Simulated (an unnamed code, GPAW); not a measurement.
# Second-order optical response of RbS3Br (model structure)

How strongly does RbS3Br (model structure) double the frequency of light? The structure is a model built here, which may or may not match a known phase. It was built so: All Cl replaced by Br and O replaced by S in the R3m structure of RbClO3. The cell is first relaxed with the unnamed code.

Main program and level: GPAW 26.7.0; DFT, PBE, plane-wave PAW (GPAW data sets), scalar-relativistic, independent-particle second-harmonic generation.

**1. Set-up**

Symmetry: R3m, No. 160, trigonal system. The conventional cell has a = 7.515 Å, b = 7.515 Å, c = 10.083 Å, α = 90.00°, β = 90.00°, γ = 120.00°. Nearest to Rb lie 9 S at 3.79 to 3.84 Å. Nearest to Br lie 3 S at 1.82 Å. S has 1 Br at 1.82 Å and 3 Rb at 3.79 to 3.84 Å nearest. All Cl replaced by Br and O replaced by S in the R3m structure of RbClO3. Farther neighbours and most contacts between anions are not listed.

**2. Relaxation**

The structure was built or cut out here, so it is relaxed before any spectrum is computed.

This step: DFT, PBE, plane-wave PAW, default files, scalar-relativistic, relaxation (unnamed code).

Contents of input.yaml:

```yaml
crystal:
  lattice:
    - [3.7577096194, 2.1695146603, 3.36088429]
    - [-3.7577096194, 2.1695146603, 3.36088429]
    - [0.0, -4.3390293206, 3.36088429]
  atoms:
    - { symbol: Rb, position: [0.0, 0.0, 0.0] }
    - { symbol: Br, position: [0.4668, 0.4668, 0.4668] }
    - { symbol: S, position: [0.1389, 0.5277, 0.5277] }
    - { symbol: S, position: [0.5277, 0.5277, 0.1389] }
    - { symbol: S, position: [0.5277, 0.1389, 0.5277] }
kpoints:
  mp_grid: { grid: [4, 4, 4] }
scf:
  occupations: { method: fermi_dirac, width: 0.05 }
hamiltonian:
  xc: pbe
output:
  forces: true
  stress: true
relax:
  f_tol: 0.02
  max_steps: 50
  cell: {}
```

The run is started by

```console
dft run input.yaml --threads 1 --pin off --max-ram 4096MiB --backend cpu --events-out ev --progress --plain --runs-dir out
```

Numbers of over 12 decimals in the logs are rounded to 6 here.

The program printed:

```text
Engine: dft, aarch64-unknown-linux-gnu
Pseudopotentials: kind: paw
Pseudopotential: Rb, paw, valence charge 9, recommended cutoff 420 eV (normal), Rb.paw
Pseudopotential: Br, paw, valence charge 7, recommended cutoff 420 eV (normal), Br.paw
Pseudopotential: S, paw, valence charge 6, recommended cutoff 420 eV (normal), S.paw
Functional definition: PBE
  parameter kappa = 0.804
[...]
cell:  # Å, volume = 175.7778 Å³
    - [3.787218, 2.186551, 3.537795]
    - [-3.787218, 2.186551, 3.537795]
    - [6.262762951838096e-18, -4.373103, 3.537795]
  atoms:
    - { symbol: Rb, position: [0.051517, 0.051517, 0.051517] }
    - { symbol: Br, position: [0.367106, 0.367106, 0.367106] }
    - { symbol: S, position: [-0.065168, 0.653823, 0.653823] }
    - { symbol: S, position: [0.653823, 0.653823, -0.065168] }
    - { symbol: S, position: [0.653823, -0.065168, 0.653823] }
[key lines of the parts left out:]
SCF converged after 5 iterations
Free energy (F): -8758.248525 eV
Fermi energy:    2.639533 eV
P = ⅓ Tr σ = 0.0031 GPa (0.031 kbar)
```

It took 86 s on 1 thread of Arm Neoverse V2, shared host; peak memory 0.35 GiB.

The steps of the relaxation (22 of 25):

```csv
step,energy less that of the first step (eV),largest force component (eV/Å),pressure (GPa),volume (Å³)
1,0.0000,13.0441,22.22,164.40
2,-4.8664,2.1837,3.80,168.93
3,-5.1916,1.6585,1.61,171.96
4,-5.3410,0.8487,0.56,170.19
6,-5.5360,0.3241,1.16,148.71
7,-5.5901,0.2746,1.12,149.40
8,-5.6573,0.3804,0.63,154.90
9,-5.9296,1.5821,2.33,154.17
10,-6.7002,1.6524,5.12,152.43
11,-7.1067,1.9914,7.24,161.13
12,-7.6964,0.9233,0.54,181.97
14,-7.9184,0.1847,-0.05,192.17
15,-7.9868,0.1554,-0.11,189.82
16,-8.0418,0.1345,-0.15,189.16
17,-8.1015,0.1615,-0.33,186.53
18,-8.1604,0.1138,-0.28,182.70
19,-8.1079,0.5964,0.54,176.58
20,-8.1754,0.0589,-0.04,178.47
22,-8.1893,0.0317,0.13,174.34
23,-8.1899,0.0132,0.05,175.26
24,-8.1900,0.0010,0.00,175.78
25*,-8.1904,0.0014,0.00,175.78
```

Relaxation steps marked * repeat the geometry before them on a plane-wave basis chosen anew for their cell, so energy and pressure can jump there. Other such steps can lie between the rows shown. Relaxation step 19 was tried and not accepted.

Forces are held to the 6 operations that the run works with; a distortion that breaks them can't arise in this run.

```
conventional cell, symmetrised  before   after  change
                         a (Å)   7.515   7.574  +0.8 %
                         b (Å)   7.515   7.574  +0.8 %
                         c (Å)  10.083  10.613  +5.3 %
              volume (Å³/atom)   32.88   35.16  +6.9 %
```

The atoms that moved most (Å, as changes of fractional coordinates times the final cell):

| atom | dx | dy | dz | length |
| --- | --- | --- | --- | --- |
| S3 | -1.251 | -0.722 | 0.170 | 1.454 |
| S5 | 1.251 | -0.722 | 0.170 | 1.454 |
| S4 | 0.000 | 1.444 | 0.170 | 1.454 |
| Br2 | 0.000 | 0.000 | -1.058 | 1.058 |
| Rb1 | 0.000 | 0.000 | 0.547 | 0.547 |

The relaxed structure:

```xyz
5
Lattice="3.7872 2.1866 3.5378 -3.7872 2.1866 3.5378 0.0000 -4.3731 3.5378" Properties=species:S:1:pos:R:3 pbc="T T T"
Rb    0.0000    0.0000    0.5468
Br    0.0000    0.0000    3.8962
S    -2.7230   -1.5721    4.3956
S     0.0000    3.1442    4.3956
S     2.7230   -1.5721    4.3956
```

The relaxation ends with a largest force component of 0.0014 eV/Å and a pressure of 0.00 GPa.

**3. Ground state**

The self-consistent density comes first; it also tells whether there is a gap, which decides the occupations and the need for a Drude term.

This step: DFT, PBE, plane-wave PAW (GPAW data sets), scalar-relativistic, ground state (GPAW 26.7.0).

Contents of gs.py:

```python
from ase import Atoms
from ase.dft.bandgap import bandgap
from gpaw import GPAW, PW, FermiDirac

atoms = Atoms(['Rb', 'Br', 'S', 'S', 'S'],
              cell=[[3.787218155292, 2.186551421421, 3.537795327110],
                    [-3.787218155292, 2.186551421421, 3.537795327110],
                    [0.000000000000, -4.373102842892, 3.537795327079]],
              scaled_positions=[[0.051516545600, 0.051516545600, 0.051516545600],
                                [0.367106086600, 0.367106086600, 0.367106086600],
                                [0.934831686500, 0.653822840600, 0.653822840600],
                                [0.653822840600, 0.653822840600, 0.934831686500],
                                [0.653822840600, 0.934831686500, 0.653822840600]],
              pbc=[True, True, True])
atoms.calc = GPAW(mode=PW(450), xc='PBE', kpts={'size': (4, 4, 4), 'gamma': True},
                  occupations=FermiDirac(0.05), maxiter=150, txt='gs.txt')
print('energy (eV)', atoms.get_potential_energy())
print('Fermi level (eV)', atoms.calc.get_fermi_level())
print('valence electrons', atoms.calc.get_number_of_electrons())
print('gap (eV)', bandgap(atoms.calc, output=None)[0])
print('direct gap (eV)', bandgap(atoms.calc, direct=True, output=None)[0])
atoms.calc.write('gs.gpw')
```

The run is started by

```console
OMP_NUM_THREADS=1 python gs.py
```

The program printed:

```text
__  _  _
 | _ |_)|_||  |
 |__||  | ||/\| - 26.7.0

Versions:
  Python: 3.12.14
  ASE:    3.29.0
  Numpy:  2.5.5
  Scipy:  1.18.1
  Libxc:  7.0.0

Input parameters:
  mode=PW(ecut=450.000000),
  kpts=MonkhorstPack(size=(4, 4, 4), gamma=True),
  maxiter=150,
  occupations=Occupations(name='fermi-dirac', width=0.05, fixmagmom=False),
  xc=XC(name='PBE')

Diagonalizing LCAO Hamiltonian
Converting LCAO to pw mode

[...]
|         19 |         4.012 |     0.000 |
|         20 |         5.170 |     0.000 |

Gap: 1.545 eV
Transition (v -> c):
  (s=0, k=12, n=16, [0.50, 0.50, 0.50]) -> (s=0, k=6, n=17, [0.50, 0.00, 0.00])
Direct/indirect transitions are different
Direct gap: 1.638 eV
Transition at: (s=0, k=6, n=16, [0.50, 0.00, 0.00])

--- standard output ---
energy (eV) -16.312060
Fermi level (eV) 1.812373
valence electrons 34.0
gap (eV) 1.544516
direct gap (eV) 1.637989
[key lines of the parts left out:]
Converged in 9 steps
Free energy:     -16.312060
dipole moment: (-0.000000, 0.000000, -7.591311)  # |e|*Ang
```

Read-outs, printed or worked out from the files:

```
energy                 : -16.31 eV
Fermi energy           : 1.812 eV
gap on the k-mesh      : 1.545 eV
direct gap on the mesh : 1.638 eV
electrons              : 34
```

There is a gap, 1.54 eV on this mesh (points off the mesh can give less).

**4. Momentum matrix elements**

First the matrix elements, on the mesh without point-group folding.

This step: DFT, PBE, plane-wave PAW (GPAW data sets), scalar-relativistic, bands at fixed density, momentum matrix elements (GPAW 26.7.0).

Contents of nlo.py:

```python
from ase.dft.bandgap import bandgap
from gpaw import GPAW, FermiDirac
from gpaw.nlopt.matrixel import make_nlodata

calc = GPAW('gs.gpw').fixed_density(kpts={'size': (4, 4, 4), 'gamma': False}, nbands=42, convergence={'bands': 36},
                                    occupations=FermiDirac(0.001), symmetry={'point_group': False, 'time_reversal': True}, txt='nlo.txt')
print('gap (eV)', bandgap(calc, output=None)[0])
print('direct gap (eV)', bandgap(calc, direct=True, output=None)[0])
print('top band over the Fermi level (eV)', min(calc.get_eigenvalues(kpt=k)[35] for k in range(len(calc.get_ibz_k_points()))) - calc.get_fermi_level())
calc.write('nlo.gpw', mode='all')
make_nlodata('nlo.gpw', ni=5, nf=36).write('mml.npz')
```

The run is started by

```console
OMP_NUM_THREADS=1 python nlo.py
```

The program printed:

```text
Diagonalizing LCAO Hamiltonian
Converting LCAO to pw mode
convergence criteria:
- Maximum integral of absolute [eigenst]ate change: 4e-08 eV^2 / valence electron
maximum number of iterations: 150

SCF iterations
|iter     |      energy | eigst |  dens |
|iter:   1||             | +2.81 |       |
|iter:   2||             | +1.44 |       |
|iter:   3||             | +0.55 |       |
[...]
|iter:  14||             | -6.71 |       |
|iter:  15||             | -7.22 |       |
|iter:  16||             | -7.74c|       |
SCF steps: 16
  __  _  _
 | _ |_)|_||  |
[...]
Versions:
  Python: 3.12.14
  ASE:    3.29.0
  Numpy:  2.5.5
  Scipy:  1.18.1
  Libxc:  7.0.0

Input parameters:
  mode=PW(ecut=450.000000),
  convergence={'bands': 36},
  gpts=array([28, 28, 28]),
  kpts=MonkhorstPack(size=(4, 4, 4), gamma=False),
  maxiter=150,
  nbands=42,
  occupations=Occupations(name='fermi-dirac', width=0.001, fixmagmom=False),
  parallel={},
  symmetry=Symmetry(point_group=False),
  xc=XC(name='PBE')

--- standard output ---
gap (eV) 1.598394
direct gap (eV) 1.682801
top band over the Fermi level (eV) 10.445366
Calculating momentum matrix elements for spin channel 0.
```

Read-outs, printed or worked out from the files:

| Property | Result |
| --- | --- |
| direct gap on the mesh | 1.683 eV |

**5. Second-harmonic generation**

The second-order response, which needs sums over three bands.

This step: DFT, PBE, plane-wave PAW (GPAW data sets), scalar-relativistic, independent-particle second-harmonic generation (GPAW 26.7.0).

Contents of shg.py:

```python
import numpy as np
from gpaw.mpi import world
from gpaw.nlopt.basic import NLOData
from gpaw.nlopt.shg import get_shg

nlodata = NLOData.load('mml.npz', comm=world)
w = np.linspace(0.05, 6, 121)
for pol in ['xxy', 'xxz', 'zxx', 'zzz']:
    x = get_shg(nlodata, freqs=w, eta=0.1, pol=pol, eshift=0, gauge='lg', out_name=f'shg_{pol}.npy')
    np.savetxt(f'shg_{pol}.txt', np.c_[w, x[1].real * 1e12, x[1].imag * 1e12], fmt='%.5g', header='eV, Re and Im chi(2) in pm/V')
```

The run is started by

```console
OMP_NUM_THREADS=1 python shg.py
```

The program printed:

```text

--- standard output ---
Calculating SHG spectrum (in 1 cores).
Calculation in the lg gauge for element xxy.

Calculating SHG spectrum (in 1 cores).
Calculation in the lg gauge for element xxz.

Calculating SHG spectrum (in 1 cores).
Calculation in the lg gauge for element zxx.

Calculating SHG spectrum (in 1 cores).
Calculation in the lg gauge for element zzz.
```

Numbers from this step:

```
largest chi(2) component at low energy : 165.9 pm/V
largest chi(2) at a resonance          : 776.9 pm/V
```

Sum at mesh points, not converged in k. The |χ(2)(−2ω;ω,ω)| by pump photon energy:

```csv
pump photon energy (eV),xxy (pm/V),xxz (pm/V),zxx (pm/V),zzz (pm/V)
0.25,173,35.6,33.9,14.8
0.50,202,41.7,39.4,19.4
0.75,281,58.5,54.3,36.7
1.00,325,59.4,49.0,42.1
1.25,341,98.4,72.1,18.3
1.50,390,76.2,125,6.06
1.75,648,121,91.0,21.4
2.00,723,124,123,17.7
2.25,521,97.0,157,20.0
2.50,337,73.1,94.4,12.0
2.75,468,49.1,69.8,16.6
3.00,546,72.6,116,45.6
3.25,750,147,153,75.3
3.50,304,139,225,101
3.75,662,56.7,142,14.7
4.00,400,64.9,40.1,17.0
4.25,144,72.8,28.2,37.4
4.50,58.9,24.0,9.79,23.4
4.75,19.1,7.68,25.4,11.2
5.00,17.1,10.4,31.9,26.4
5.25,49.0,12.9,18.6,11.3
5.50,81.5,5.37,41.7,19.2
5.75,31.7,5.89,42.2,3.40
6.00,25.6,5.41,24.5,16.0
```

**6. Velocity gauge**

The velocity gauge is another way to write the same sum; with enough bands both gauges agree.

Contents of shg.py:

```python
import numpy as np
from gpaw.mpi import world
from gpaw.nlopt.basic import NLOData
from gpaw.nlopt.shg import get_shg

nlodata = NLOData.load('mml.npz', comm=world)
w = np.linspace(0.05, 6, 121)
for pol in ['xxy']:
    x = get_shg(nlodata, freqs=w, eta=0.1, pol=pol, eshift=0, gauge='vg', out_name=f'shg_{pol}.npy')
    np.savetxt(f'shg_{pol}.txt', np.c_[w, x[1].real * 1e12, x[1].imag * 1e12], fmt='%.5g', header='eV, Re and Im chi(2) in pm/V')
```

The run is started by

```console
OMP_NUM_THREADS=1 python shg.py
```

The program printed:

```text

--- standard output ---
Calculating SHG spectrum (in 1 cores).
Calculation in the vg gauge for element xxy.
```

Sum at mesh points, not converged in k. The |χ(2)(−2ω;ω,ω)|, xxy by pump photon energy:

```
pump photon energy (eV)  |χ(2)(−2ω;ω,ω)|, xxy (pm/V)
                   0.25                          173
                   0.50                          202
                   0.75                          281
                   1.00                          325
                   1.25                          341
                   1.50                          390
                   1.75                          648
                   2.00                          723
                   2.25                          521
                   2.50                          337
                   2.75                          468
                   3.00                          546
                   3.25                          750
                   3.50                          304
                   3.75                          662
                   4.00                          400
                   4.25                          144
                   4.50                         58.9
                   4.75                         19.1
                   5.00                         17.1
                   5.25                         49.0
                   5.50                         81.5
                   5.75                         31.7
                   6.00                         25.6
```

The low-energy χ(2) xxy stays at 166 pm/V.

**7. Summary of results**

| Quantity | Value |
| --- | --- |
| largest chi(2) component at low energy (second-harmonic generation, xxy) | 166 pm/V |
| largest chi(2) component at low energy (velocity gauge, xxy) | 166 pm/V |

What this shows: χ(2) at low energy, read on the largest component that both runs hold, changes by under 1 % in “velocity gauge”. The largest component at low energy is 166 pm/V; the highest resonance of the components run reaches 777 pm/V on the program's fine grid, a height that hangs on mesh and broadening. The velocity gauge needs far more bands than the length gauge, so a difference between the two shows the truncation of the band sum. Heights and fine structure depend on the k-mesh and the broadening typed. These are independent-particle sums without local fields or excitons, and a gap that is too small makes χ(2) too large. Second-order sums converge slowly in k, and this mesh is coarse, so single components can be off by a large factor. Besides steps told in other documents, this task had 1 run with a known fault of program or setting; those not told in a step above aren't shown.

[Machine, clock and banner lines and Python warnings are left out of the logs.]

[Logs are printed without paths, hosts, clocks, repeated set-up lines and the standing remarks that a program may print on its own settings, such as how far it seeks lower states.]

[Hosts, paths, dates, database ids (printed as entryN), source tags and the programs' standing remarks are cut or masked in the printed files.]
